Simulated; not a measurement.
**Ti3In: parallel and opposed starts**

Does Ti3In prefer parallel or opposed moments?

Calculated with an electronic-structure code; LDA; plane-wave spin-polarised DFT, collinear, default PAW files, self-consistent single point.

Report form: the programs' logs are mostly left out.

### 1. Starting point

It takes space group Fm-3m (No. 225, cubic). Conventional cell: a = 6.642 Å, b = 6.642 Å, c = 6.642 Å, α = 90.00°, β = 90.00°, γ = 90.00°. Nearest to Ti lie 4 In at 2.88 Å and 4 Ti at 2.88 Å. Nearest to Ti lie 8 Ti at 2.88 Å. Nearest to In lie 8 Ti at 2.88 Å. Farther neighbours are not listed.

### 2. Order 1, typed as ferro +++

The first start has every moment pointing the same way.

Input file input.yaml:

```yaml
crystal:
  lattice:
    - [0.0, 3.321058, 3.321058]
    - [3.321058, 0.0, 3.321058]
    - [3.321058, 3.321058, 0.0]
  atoms:
    - { symbol: Ti, position: [0.75, 0.75, 0.75], spin: 1.0 }
    - { symbol: Ti, position: [0.0, 0.0, 0.0], spin: 1.0 }
    - { symbol: Ti, position: [0.25, 0.25, 0.25], spin: 1.0 }
    - { symbol: In, position: [0.5, 0.5, 0.5] }
magnetization:
  spin_polarized: true
kpoints:
  mp_grid: { grid: [10, 10, 10] }
hamiltonian:
  xc: lda
scf:
  occupations: { method: fermi_dirac, width: 0.1 }
checkpoint:
  write: ground.run
  compress: false
  write_wavefunctions: false
  write_every: 100000
output:
  write_density: true
  write_potential: true
  elf: true
  volumetric_format: npy
```

The run is started by

```bash
dft run input.yaml --threads 2 --pin off --max-ram 5120MiB --backend cpu --events-out ev --progress --plain --runs-dir out
```

Elapsed: 10 s, on 2 threads of Arm Neoverse V2, shared host; peak memory 0.49 GiB.

Site moment by atom:

| atom | site moment (μB) |
| --- | --- |
| Ti1 | 0.113 |
| Ti2 | 0.457 |
| Ti3 | 0.113 |
| In4 | -0.006 |

The run ends ferromagnetic, with moments up to 0.457 μB; some typed moments fell under 0.15 μB.

Spin density in the ac plane of the conventional cell at fractional y = 0.000, with atoms of Ti and In within 0.2 Å of it.

Values in e/Å³, 10 rows by 16 columns, each cell a mean:
```
0.16 0.09 0.02 0.01 0.00 0.00 0.00 0.00 0.00 0.00 0.00 0.00 0.00 0.01 0.05 0.15
0.01 0.02 0.01 0.01 0.00 0.00 0.00 0.00 0.00 0.00 0.00 0.00 0.01 0.01 0.02 0.01
0.00 0.00 0.00 0.00 0.00 0.00 0.01 0.00 0.00 0.00 0.01 0.00 0.00 0.00 0.00 0.00
0.00 0.00 0.00 0.00 0.01 0.01 0.02 0.02 0.01 0.03 0.02 0.01 0.00 0.00 0.00 0.00
0.00 0.00 0.00 0.00 0.00 0.01 0.04 0.19 0.24 0.10 0.01 0.00 0.00 0.00 0.00 0.00
0.00 0.00 0.00 0.00 0.00 0.01 0.05 0.15 0.16 0.09 0.02 0.01 0.00 0.00 0.00 0.00
0.00 0.00 0.00 0.00 0.01 0.01 0.02 0.01 0.01 0.02 0.01 0.01 0.00 0.00 0.00 0.00
0.00 0.00 0.01 0.00 0.00 0.00 0.00 0.00 0.00 0.00 0.00 0.00 0.00 0.00 0.01 0.00
0.01 0.03 0.02 0.01 0.00 0.00 0.00 0.00 0.00 0.00 0.00 0.00 0.01 0.01 0.02 0.02
0.24 0.10 0.01 0.00 0.00 0.00 0.00 0.00 0.00 0.00 0.00 0.00 0.00 0.01 0.04 0.19
```
Columns run along a (6.6 Å), rows up along c (6.6 Å), edges of the conventional cell, whose origin can differ from the input's. Atoms in or near the plane, at fractional coordinates: Ti at (0.00, 0.00), Ti at (0.50, 0.50), In at (0.50, 0.00), In at (0.00, 0.50).

Valence density in the ac plane of the conventional cell at fractional y = 0.000, with atoms of Ti and In within 0.2 Å of it. It is the smooth field of the valence electrons, not physical close to the nuclei.

Ten even steps from '0' (0 e/Å³) to '9' (11 e/Å³), each cell a mean:
```
730000026730000026
210000002210000002
000000000000000000
000000000000000000
000000000000000000
000000000000000000
000000000000000000
420000013420000013
940000027840000027
730000026730000026
210000002210000002
000000000000000000
000000000000000000
000000000000000000
000000000000000000
000000000000000000
420000013420000013
840000027940000027
```
Columns run along a (6.6 Å), rows up along c (6.6 Å), edges of the conventional cell, whose origin can differ from the input's. Atoms in or near the plane, at fractional coordinates: Ti at (0.00, 0.00), Ti at (0.50, 0.50), In at (0.50, 0.00), In at (0.00, 0.50).

ELF in the ac plane of the conventional cell at fractional y = 0.000, with atoms of Ti and In within 0.2 Å of it. It is the smooth field of the valence electrons, not physical close to the nuclei.

Ten even steps from '0' (0.01) to '9' (0.56), each cell a mean:
```
694266430014574287
873477543244686358
224788654446788632
457877876678778864
788877876678877887
567788742236887765
445787434443688644
134685279994377441
014574286394266420
014574287694266430
244686358873477543
446788632224788654
678778864457877876
678877887788877876
236887765567788742
443688644445787434
994377441134685279
394266420014574286
```
Columns run along a (6.6 Å), rows up along c (6.6 Å), edges of the conventional cell, whose origin can differ from the input's. Atoms in or near the plane, at fractional coordinates: Ti at (0.00, 0.00), Ti at (0.50, 0.50), In at (0.50, 0.00), In at (0.00, 0.50).

### 3. Run 2 (antiferro q=(0,1/2,1/2) +−+−+−)

Wavevectors q are in fractions of the reciprocal vectors of the first cell as typed.

Now an order with opposed moments, at the same cutoff and smearing.

This order needs a doubled cell of 8 atoms.

input.yaml, the sections that differ from step 2:

```yaml
crystal:
  lattice:
    - [0.0, 3.321058, 3.321058]
    - [6.642116, 0.0, 6.642116]
    - [6.642116, 3.321058, 3.321058]
  atoms:
    - { symbol: Ti, position: [0.75, 0.0, 0.75], spin: 1.0 }
    - { symbol: Ti, position: [0.75, 0.5, 0.75], spin: -1.0 }
    - { symbol: Ti, position: [0.0, 0.0, 0.0], spin: 1.0 }
    - { symbol: Ti, position: [0.0, 0.5, 0.0], spin: -1.0 }
    - { symbol: Ti, position: [0.25, 0.0, 0.25], spin: 1.0 }
    - { symbol: Ti, position: [0.25, 0.5, 0.25], spin: -1.0 }
    - { symbol: In, position: [0.5, 0.0, 0.5] }
    - { symbol: In, position: [0.5, 0.5, 0.5] }
kpoints:
  mp_grid: { grid: [10, 5, 10] }
# magnetization, hamiltonian, scf, checkpoint: as in step 2
# output: removed
```

Wall time 2.5 min (2 threads); peak memory 2 GiB.

The site moment vanishes on all atoms.

The run ends non-magnetic by the rule used here (no moment over 0.15 μB; the largest is 0.000), 0.469 meV an atom above the first run in free energy.

### 4. Run 3 (antiferro q=(0,0,1/2) +−+−+−)

The density is converged from the given moments; the state reached depends on that start.

This order needs a doubled cell of 8 atoms.

This run holds the same structure in another cell (b 9.393 → 4.697 Å, c 8.135 → 9.393 Å, α 30.0 → 60.0°, β 54.7 → 60.0°).

input.yaml, the sections that differ from step 3:

```yaml
crystal:
  lattice:
    - [0.0, 3.321058, 3.321058]
    - [3.321058, 0.0, 3.321058]
    - [6.642116, 6.642116, 0.0]
  atoms:
    - { symbol: Ti, position: [0.75, 0.75, 0.375], spin: 1.0 }
    - { symbol: Ti, position: [0.75, 0.75, 0.875], spin: -1.0 }
    - { symbol: Ti, position: [0.0, 0.0, 0.0], spin: 1.0 }
    - { symbol: Ti, position: [0.0, 0.0, 0.5], spin: -1.0 }
    - { symbol: Ti, position: [0.25, 0.25, 0.125], spin: 1.0 }
    - { symbol: Ti, position: [0.25, 0.25, 0.625], spin: -1.0 }
    - { symbol: In, position: [0.5, 0.5, 0.25] }
    - { symbol: In, position: [0.5, 0.5, 0.75] }
kpoints:
  mp_grid: { grid: [10, 10, 5] }
# magnetization, hamiltonian, scf, checkpoint: as in step 3
```

Run time: 3 min. Hardware: 2 threads; peak memory 1.1 GiB.

The site moment vanishes on all atoms.

The run ends non-magnetic by the rule used here (no moment over 0.15 μB; the largest is 0.000), 0.469 meV an atom above the first run in free energy.

### 5. Order 4, typed as antiferro q=(0,0,1/2) +−+−−+

A self-consistent run from these starting moments shows which magnetic state they lead to.

The cell is doubled to 8 atoms to hold this order.

input.yaml: that of step 4 with these lines changed.

```diff
@@ -10,4 +10,4 @@
     - { symbol: Ti, position: [0.0, 0.0, 0.5], spin: -1.0 }
-    - { symbol: Ti, position: [0.25, 0.25, 0.125], spin: 1.0 }
-    - { symbol: Ti, position: [0.25, 0.25, 0.625], spin: -1.0 }
+    - { symbol: Ti, position: [0.25, 0.25, 0.125], spin: -1.0 }
+    - { symbol: Ti, position: [0.25, 0.25, 0.625], spin: 1.0 }
     - { symbol: In, position: [0.5, 0.5, 0.25] }
```

Run time: 1.8 min. Hardware: 2 threads; peak memory 1.2 GiB.

The run ends non-magnetic by the rule used here (no moment over 0.15 μB; the largest is 0.000), 0.469 meV an atom above the first run in free energy.

### 6. Start 5: antiferro q=(0,0,1/2) +−−+−+

This order needs a doubled cell of 8 atoms.

input.yaml: that of step 5 with these lines changed.

```diff
@@ -8,4 +8,4 @@
     - { symbol: Ti, position: [0.75, 0.75, 0.875], spin: -1.0 }
-    - { symbol: Ti, position: [0.0, 0.0, 0.0], spin: 1.0 }
-    - { symbol: Ti, position: [0.0, 0.0, 0.5], spin: -1.0 }
+    - { symbol: Ti, position: [0.0, 0.0, 0.0], spin: -1.0 }
+    - { symbol: Ti, position: [0.0, 0.0, 0.5], spin: 1.0 }
     - { symbol: Ti, position: [0.25, 0.25, 0.125], spin: -1.0 }
```

Run time: 96 s. Hardware: 2 threads; peak memory 1.2 GiB.

The run ends non-magnetic by the rule used here (no moment over 0.15 μB; the largest is 0.000), 0.469 meV an atom above the first run in free energy.

### 7. The states side by side

Lowest of the starts tried; no proof of the ground state; «order kept» is no where a typed moment turned over or fell under 0.15 μB. Ranking, by row:

| typed order | final state | order kept | energy over the lowest (meV an atom) | energy (meV a magnetic atom) | largest moment (μB) | net moment (μB a cell) | atoms |
| --- | --- | --- | --- | --- | --- | --- | --- |
| ferro +++ | ferromagnetic | no | 0 | 0 | 0.457 | 0.867 | 4 |
| antiferro q=(0,1/2,1/2) +-+-+- | non-magnetic | no | 0.469 | 0.625 | 0 | 0 | 8 |
| antiferro q=(0,0,1/2) +-+--+ | non-magnetic | no | 0.469 | 0.625 | 0 | 0 | 8 |
| antiferro q=(0,0,1/2) +-+-+- | non-magnetic | no | 0.469 | 0.625 | 0 | 0 | 8 |
| antiferro q=(0,0,1/2) +--+-+ | non-magnetic | no | 0.469 | 0.625 | 0 | 0 | 8 |

### 8. Summary of results

```json
{
  "lowest state found": "ferromagnetic (typed ferro +++)",
  "largest site moment in that state": "0.457 μB",
  "net moment a cell in that state": "0.87 μB",
  "next state": "non-magnetic, 0.625 meV a magnetic atom higher"
}
```

In words: Of the runs that finished, the ferromagnetic state from the start «ferro +++» lies lowest, with moments up to 0.457 μB, 0.62 meV a magnetic atom below the next, a non-magnetic state. That difference is the free energy gained by forming the moments at this smearing; at zero width it is larger. These are free energies at a smearing of 0.1 eV; extrapolated to zero width the step to the next state is 3.67 meV a magnetic atom.

What this leaves open: Only free energies at a smearing of 0.1 eV are compared; with states at the Fermi level the differences shift at zero width. Only 2 distinct end states were reached, which is no proof of the ground state: further patterns and wavevectors are not in the ranking. The cell is a computed entry of a database, at its computed volume; whether it is the phase that this substance takes at low temperature was not checked, so the results belong to this structure alone.

[Logs and program files are shortened in this print: banners, set-up blocks, solver, clock and traceback lines can be left out without a mark of their own.]

[Logs are printed without paths, hosts, clocks, repeated set-up lines and the standing remarks that a program may print on its own settings, such as how far it seeks lower states.]

[Hosts, paths, dates, database ids (printed as entryN), source tags and the programs' standing remarks are cut or masked in the printed files.]

[Where a cell is said to come from a database of computed structures, the database is the Materials Project.]
